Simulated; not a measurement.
# Where Zr_Y puts its levels in the gap of YOF (R-3m)

Charge states of Zr_Y in YOF (R-3m), set against the band edges. Model: a cell of 36 host atoms with 1 Y taken out and 1 Zr put in.

Program: an electronic-structure code. Level of theory: place-levels on PBEsol runs: charge-transition levels and formation energies with image-charge correction and potential alignment at the atomic sites. Results are calculated unless marked as measured.

**1. Set-up**

The cell holds 36 atoms: 11 Y, 12 O, 12 F and 1 Zr. Cell: a = 7.548 Å, b = 11.323 Å, c = 6.641 Å, α = 73.5°, β = 73.5°, γ = 60.0°. It derives from YOF (space group R-3m). Nearest the centre at fractional (0.629, 0.420, 0.224): Zr25 at 0.00 Å, O28 at 2.25 Å, O10 at 2.25 Å, O22 at 2.25 Å, O27 at 2.25 Å, F11 at 2.42 Å, F23 at 2.42 Å, F5 at 2.42 Å.

As a file:

```xyz
36
Lattice="-3.7742 6.5371 0.0000 -11.3226 0.0000 0.0000 -1.8871 1.0895 6.2730" Properties=species:S:1:pos:R:3 pbc="T T T"
Y    -1.8871    1.0895    1.4039
Y    -5.6613    3.2685    4.8691
O    -3.7742    2.1790    5.4236
O    -3.7742    2.1790    0.8494
F    -5.6613    3.2685    2.4492
F    -1.8871    1.0895    3.8238
Y    -5.6613    1.0895    1.4039
Y    -9.4355    3.2685    4.8691
O    -7.5484    2.1790    5.4236
O    -7.5484    2.1790    0.8494
F    -9.4355    3.2685    2.4492
F    -5.6613    1.0895    3.8238
Y    -9.4355    1.0895    1.4039
Y   -13.2096    3.2685    4.8691
O   -11.3226    2.1790    5.4236
O   -11.3226    2.1790    0.8494
F   -13.2096    3.2685    2.4492
F    -9.4355    1.0895    3.8238
Y    -3.7742    4.3581    1.4039
Y    -7.5484    6.5371    4.8691
O    -5.6613    5.4476    5.4236
O    -5.6613    5.4476    0.8494
F    -7.5484    6.5371    2.4492
F    -3.7742    4.3581    3.8238
Zr   -7.5484    4.3581    1.4039
Y   -11.3226    6.5371    4.8691
O    -9.4355    5.4476    5.4236
O    -9.4355    5.4476    0.8494
F   -11.3226    6.5371    2.4492
F    -7.5484    4.3581    3.8238
Y   -11.3226    4.3581    1.4039
Y   -15.0967    6.5371    4.8691
O   -13.2096    5.4476    5.4236
O   -13.2096    5.4476    0.8494
F   -15.0967    6.5371    2.4492
F   -11.3226    4.3581    3.8238
```

The host's dielectric constants go in as inputs: (3.57, 3.57, 3.31) for the electrons alone, (13.25, 13.25, 12.58) with the ions, computed on the host (DFPT, PBEsol).

The cell's shortest repeat is 6.6 Å.

**2. Charge states**

Levels follow from differences of total energies between charge states, each relaxed by itself.

Each atom starts 0.05 Å or so off its site in a random direction. Forces are taken at one point at (¼, ¼, ¼). The cell holds 1 electron fewer than the neutral one, with a uniform background that keeps it neutral on the whole.

One state's input; the others differ in charge, spin, start and seed, and in occupations where the table says so.

qp1.relax/input.yaml

```yaml
crystal:
  lattice:
    - [-3.7741852, 6.53708052, 0.0]
    - [-11.32255559, 0.0, 0.0]
    - [-1.8870926, 1.08951342, 6.27299346]
  atoms:
    - { symbol: "Y", position: [0.12936744, 0.08624496, 0.22379538] }
    - { symbol: "Y", position: [0.37063256, 0.24708838, 0.77620462] }
    - { symbol: O, position: [0.1892345, 0.12615633, 0.86459301] }
    - { symbol: O, position: [0.3107655, 0.207177, 0.13540699] }
    - { symbol: F, position: [0.43492758, 0.28995172, 0.3904345] }
    - { symbol: F, position: [0.06507242, 0.04338161, 0.6095655] }
    - { symbol: "Y", position: [0.12936744, 0.41957829, 0.22379538] }
    - { symbol: "Y", position: [0.37063256, 0.58042171, 0.77620462] }
    - { symbol: O, position: [0.1892345, 0.45948967, 0.86459301] }
    - { symbol: O, position: [0.3107655, 0.54051033, 0.13540699] }
    - { symbol: F, position: [0.43492758, 0.62328506, 0.3904345] }
    - { symbol: F, position: [0.06507242, 0.37671494, 0.6095655] }
    - { symbol: "Y", position: [0.12936744, 0.75291162, 0.22379538] }
    - { symbol: "Y", position: [0.37063256, 0.91375504, 0.77620462] }
    - { symbol: O, position: [0.1892345, 0.792823, 0.86459301] }
    - { symbol: O, position: [0.3107655, 0.87384367, 0.13540699] }
    - { symbol: F, position: [0.43492758, 0.95661839, 0.3904345] }
    - { symbol: F, position: [0.06507242, 0.71004828, 0.6095655] }
    - { symbol: "Y", position: [0.62936744, 0.08624496, 0.22379538] }
    - { symbol: "Y", position: [0.87063256, 0.24708838, 0.77620462] }
    - { symbol: O, position: [0.6892345, 0.12615633, 0.86459301] }
    - { symbol: O, position: [0.8107655, 0.207177, 0.13540699] }
    - { symbol: F, position: [0.93492758, 0.28995172, 0.3904345] }
    - { symbol: F, position: [0.56507242, 0.04338161, 0.6095655] }
    - { symbol: Zr, position: [0.62936744, 0.41957829, 0.22379538] }
    - { symbol: "Y", position: [0.87063256, 0.58042171, 0.77620462] }
    - { symbol: O, position: [0.6892345, 0.45948967, 0.86459301] }
    - { symbol: O, position: [0.8107655, 0.54051033, 0.13540699] }
    - { symbol: F, position: [0.93492758, 0.62328506, 0.3904345] }
    - { symbol: F, position: [0.56507242, 0.37671494, 0.6095655] }
    - { symbol: "Y", position: [0.62936744, 0.75291162, 0.22379538] }
    - { symbol: "Y", position: [0.87063256, 0.91375504, 0.77620462] }
    - { symbol: O, position: [0.6892345, 0.792823, 0.86459301] }
    - { symbol: O, position: [0.8107655, 0.87384367, 0.13540699] }
    - { symbol: F, position: [0.93492758, 0.95661839, 0.3904345] }
    - { symbol: F, position: [0.56507242, 0.71004828, 0.6095655] }
  host:
    repeats: [2, 3, 1]
    atoms:
      - { symbol: "Y", position: [0.25873487, 0.25873487, 0.22379538] }
      - { symbol: "Y", position: [0.74126513, 0.74126513, 0.77620462] }
      - { symbol: O, position: [0.378469, 0.378469, 0.86459301] }
      - { symbol: O, position: [0.621531, 0.621531, 0.13540699] }
      - { symbol: F, position: [0.86985517, 0.86985517, 0.3904345] }
      - { symbol: F, position: [0.13014483, 0.13014483, 0.6095655] }
total_charge: 1
basis:
  ecutwfc: 420
  xc_grid: 2
hamiltonian:
  xc: pbesol
kpoints:
  mp_grid: { grid: [1, 1, 1], shift: [0.25, 0.25, 0.25] }
scf:
  occupations: { method: fixed }
  max_iter: 100
output:
  forces: true
  charged_corrections:
    epsilon: [3.57, 3.57, 3.31]
    static_epsilon: [13.25, 13.25, 12.58]
    defect_position: [0.629214, 0.419476, 0.224714]
relax:
  f_tol: 0.02
  max_steps: 80
  random_displacement: { amplitude: 0.05, seed: 9599 }
checkpoint:
  write: "../qp1.relax.run"
  compress: false
  write_wavefunctions: true
  write_every: 100000
```

On the command line:

```console
$ dft run input.yaml --threads 2 --pin off --max-ram 3768MiB --backend cpu --events-out ev --progress --plain --runs-dir out
```

The run of this state that the levels use, under PBEsol:

qp1.point/input.yaml

```yaml
crystal:
  checkpoint: "../qp1.relax.run"
  host: checkpoint
total_charge: 1
basis:
  ecutwfc: 420
  xc_grid: 2
hamiltonian:
  xc: pbesol
kpoints:
  mp_grid: { grid: [1, 1, 1], shift: [0.25, 0.25, 0.25] }
scf:
  occupations: { method: fixed }
  max_iter: 100
output:
  forces: true
  eigenvalues: true
  charged_corrections:
    epsilon: [3.57, 3.57, 3.31]
    static_epsilon: [13.25, 13.25, 12.58]
    defect_position: [0.629214, 0.419476, 0.224714]
  eigenstates: { localisation: true }
  populations: true
  band_densities: [{ bands: [v1, v1] }, { bands: [c1, c1] }]
  write_density: true
  write_potential: true
  volumetric_format: npy
checkpoint:
  read: "../qp1.relax.run"
  write: "../qp1.point.run"
  compress: false
  write_wavefunctions: false
  write_every: 100000
```

Relaxations under PBEsol at one point at (¼, ¼, ¼); times on 2 threads of Arm Neoverse V2, shared host:

```tsv
charge	moment (μB)	occupations	outcome	steps	largest displacement against the far atoms (Å)	time
0	1	fixed	converged	9	0.18	2.3 min
+1	0	fixed	converged	8	0.17	50 s
```

Single points under PBEsol at one point at (¼, ¼, ¼); times on 2 threads of Arm Neoverse V2, shared host:

```tsv
charge	moment (μB)	occupations	outcome	time
0	1	fixed	converged	22 s
+1	0	fixed	converged	7.1 s
```

Distances (Å) from Zr25 to the nearest atoms after relaxation with PBEsol:

```tsv
charge	moment (μB)	1.	2.	3.	4.	5.	6.
0	1	O 2.10	O 2.10	O 2.13	O 2.19	F 2.35	F 2.50
+1	0	O 2.05	O 2.06	O 2.06	O 2.08	F 2.45	F 2.46
```

**3. place-levels, PBEsol**

A charged cell interacts with its images and the background, and its potential has another zero than the host's. place-levels removes the first by a point-charge model, screened by the static dielectric constant since the ions have relaxed around the charge, and the second by comparing potentials at atoms far from the defect.

The host is a run of the defect-free crystal in the same cutoffs, grids and k-points, so that basis and sampling errors cancel in part in the differences. The host is run in a cell of 18 atoms on a matching mesh. Its band edges are searched through the zone by a band path, so the gap is smaller than, or equal to, that on the mesh. Chemical potentials are energies per atom of Y (hcp) and Zr (hcp), run with the same functional and cutoff.

levels.point.yaml

```yaml
host:
  run: host.point.run
states: [q0_M1.point.run, qp1.point.run]
geometry_from:
  q0_M1.point.run: q0_M1.relax.run
  qp1.point.run: qp1.relax.run
  host.point.run: host.relax.run
chemical_potentials:
  "Y":
    energy: -3795.069672
    dataset: <sha256 of the dataset>
  Zr:
    energy: -4128.634896
    dataset: "<sha256 of the dataset>"
```

On the command line:

```console
$ dft place-levels levels.point.yaml -- --threads 2 --pin off --max-ram 3768MiB
```

Numbers of over 12 decimals in the logs are rounded to 6 here.

The program printed:

```text
(+1/0) 4.518 eV above the valence edge, 0.437 eV under the conduction edge
formation energy of charge +1: -1.778 eV with the Fermi level at the valence edge
formation energy of charge 0: +2.740 eV with the Fermi level at the valence edge
  edges by pbesol, gap 4.955 eV; the host is sampled to repeats of 8.52 Å
  the defect's cells are sampled to repeats of 8.52 Å, like sampling
  charge +1: -62297.5943 eV with its correction of +0.153 eV, at epsilon [13.25, 13.25, 12.58], aligned at sites: -0.0424 eV, mean over 27 atomic sites at or beyond 3.32 Å from the host's site at [0.6294, 0.4196, 0.2238] by the defect at [0.6292, 0.4195, [...]
  charge 0: +0.000 eV for its dipole among its images, +0.000 omitted
  of states[1] (qp1.point.run): how wide its charge is, is not read beside other atoms or cores, and a band state would take no correction. [...]
  of states[0] (q0_M1.point.run): its alignment with the host at atomic sites is doubtful: the mean over the far sites moves by -0.0554 eV from their farther parts to their nearer, more than 0.05 eV. [...]
```

Elapsed: 0.11 s, on 2 threads of Arm Neoverse V2, shared host.

Under PBEsol the gap is 4.95 eV, (+1/0) 4.52 eV.

Levels between the charges placed, in eV above the valence top:

```tsv
	gap (eV)	(+1/0)
PBEsol	4.95	4.52
```

Corrections by state:

```tsv
charge	moment (μB)	image terms and alignment (eV)	band filling (eV)	ε used	over the lowest of its charge, as the program ranks them, band filling apart (eV)
+1	0.0	0.153	-	principal values (12.58, 13.25, 13.25)	0.000
0	1.0	0.000	-	-	0.000
```

From the program's caveats on the states, each cut to its opening words:

- charge +1: how wide its charge is, is not read beside other atoms or cores, and a band state would take no correction
- charge +1: its displacements don't fall off away from the defect: farther atoms stand 0.041 Å off the host's places
- charge 0 (1 μB): its alignment with the host at atomic sites is doubtful: the mean over the far sites moves by -0.0554 eV from their farther parts to their nearer, more than [...]
- charge 0 (1 μB): its displacements don't fall off away from the defect: farther atoms stand 0.027 Å off the host's places

Chemical potentials of the elements' reference phases, run alike. Formation energy by charge state (elemental references; gap 4.95 eV):

```tsv
charge	at valence top (eV)	at conduction bottom (eV)	correction included (eV)
+1	-1.78	3.18	0.15
0	2.74	2.74	0.00
```

```csv
Fermi level (eV),lowest formation energy (eV)
0.00,-1.78
0.45,-1.33
0.90,-0.88
1.35,-0.43
1.80,0.02
2.25,0.47
2.70,0.93
3.15,1.38
3.60,1.83
4.05,2.28
4.50,2.73
4.95,2.74
```

**4. Placing the levels, LDA**

LDA on the same structure is run to see how far the result rests on the functional, though not on the errors that semilocal functionals share.

qp1.lda/input.yaml

```yaml
crystal:
  checkpoint: "../qp1.relax.run"
  host: checkpoint
total_charge: 1
basis:
  ecutwfc: 420
  xc_grid: 2
hamiltonian:
  xc: lda
kpoints:
  mp_grid: { grid: [1, 1, 1], shift: [0.25, 0.25, 0.25] }
scf:
  occupations: { method: fermi_dirac, width: 0.01 }
  max_iter: 100
output:
  forces: true
  eigenvalues: true
  charged_corrections:
    epsilon: [3.57, 3.57, 3.31]
    static_epsilon: [13.25, 13.25, 12.58]
    defect_position: [0.629214, 0.419476, 0.224714]
checkpoint:
  write: "../qp1.lda.run"
  compress: false
  write_wavefunctions: false
  write_every: 100000
```

Elapsed: 9.7 s, on 2 threads; peak memory 0.76 GiB.

levels.lda.yaml

```yaml
host:
  run: host.lda.run
states: [q0_M1.lda.run, qp1.lda.run]
geometry_from:
  q0_M1.lda.run: q0_M1.relax.run
  qp1.lda.run: qp1.relax.run
  host.lda.run: host.relax.run
chemical_potentials:
  "Y":
    energy: -3745.553766
    dataset: <sha256 of the dataset>
  Zr:
    energy: -4077.462839
    dataset: "<sha256 of the dataset>"
```

On the command line:

```console
$ dft place-levels levels.lda.yaml -- --threads 2 --pin off --max-ram 3768MiB
```

The program printed:

```text
(+1/0) 4.578 eV above the valence edge, 0.325 eV under the conduction edge
formation energy of charge +1: -1.701 eV with the Fermi level at the valence edge
formation energy of charge 0: +2.877 eV with the Fermi level at the valence edge
  edges by lda, gap 4.902 eV; the host is sampled to repeats of 8.52 Å
[... the lines on each state left out ...]
```

It took 0.1 s on 2 threads.

Under LDA the gap is 4.90 eV, (+1/0) 4.58 eV; the stage before (PBEsol) gave a gap of 4.95 eV and levels within 0.06 eV of these.

**5. A changed set-up**

In this try the input is made faulty on purpose, to show what that does.

A choice is tested by changing it alone.

levels.try0.yaml is levels.point.yaml with these lines changed:

```diff
+epsilon: [3.57, 3.57, 3.31]
+static_epsilon: [3.57, 3.57, 3.31]
```

On the command line:

```console
$ dft place-levels levels.try0.yaml -- --threads 2 --pin off --max-ram 3768MiB
```

The program printed:

```text
(+1/0) 4.157 eV above the valence edge, 0.798 eV under the conduction edge
formation energy of charge +1: -1.417 eV with the Fermi level at the valence edge
formation energy of charge 0: +2.740 eV with the Fermi level at the valence edge
  edges by pbesol, gap 4.955 eV; the host is sampled to repeats of 8.52 Å
[... the lines on each state left out ...]
```

Elapsed: 0.11 s, on 2 threads of Arm Neoverse V2, shared host.

The change: the electronic dielectric constant for relaxed ions.

Levels in eV above the valence top; the changed ones are not the defect's:

```tsv
	gap (eV)	(+1/0)
changed	4.95	4.16
as set up	4.95	4.52
```

The largest shift is 0.36 eV.

**6. The ladder**

Levels between neighbouring charges, in eV above each run's own valence top:

```tsv
	gap (eV)	(+1/0)	CPU time a state at this stage (restarts are quicker than cold starts)
PBEsol, (¼, ¼, ¼)	4.95	4.52	29 s
LDA on PBEsol structures, (¼, ¼, ¼)	4.90	4.58	40 s
```

**7. Summary of results**

```json
{"gap of the host": "4.95 eV (PBEsol)", "level (plus 1/0)": "4.52 eV above the valence top", "lowest of the charges placed, just above the valence top (0.02 eV)": "+1", "lowest of the charges placed, just below the conduction bottom (0.02 eV)": "0", "lowest formation energy at mid-gap of the charges run, elemental references": "0.70 eV"}
```

**Reading.** Of the charges placed (0 and +1), the lowest changes at 4.52 eV (+1/0) above the valence top, in a gap of 4.95 eV. Charges above +1 and below 0 were not placed, so these runs say nothing of levels that involve them. States placed: +1 at 0 μB; 0 at 1 μB. Other spin states or structures, where not listed, weren't placed. Zr is taken at its element; compounds, which aren't counted here, bound the chemical potentials and would shift these formation energies. The program doubts the alignment of potentials for at least one state, a sign that the cell is small. Keep in mind: one k-point off the zone centre stands for the whole zone; the images are only 6.6 Å apart; PBEsol makes the gap too small and tends to spread out bound carriers; where a gas molecule sets a chemical potential or the host's formation energy, its binding is uncorrected.

[Logs are printed without paths, hosts, clocks, repeated set-up lines and the standing remarks that a program may print on its own settings, such as how far it seeks lower states.]

[Hosts, paths, dates, database ids (printed as entryN), source tags and the programs' standing remarks are cut or masked in the printed files.]

[Where a table of states has a column of steps, it counts the stored structures, which are thinned; the runs took as many ionic steps or more.]

[A defect's name tells the site on which it was built; relaxed atoms can leave that site.]

[For some hosts the program warned that the k-mesh of the response run may be too coarse for force constants and the static dielectric constant; such warnings are not shown here.]
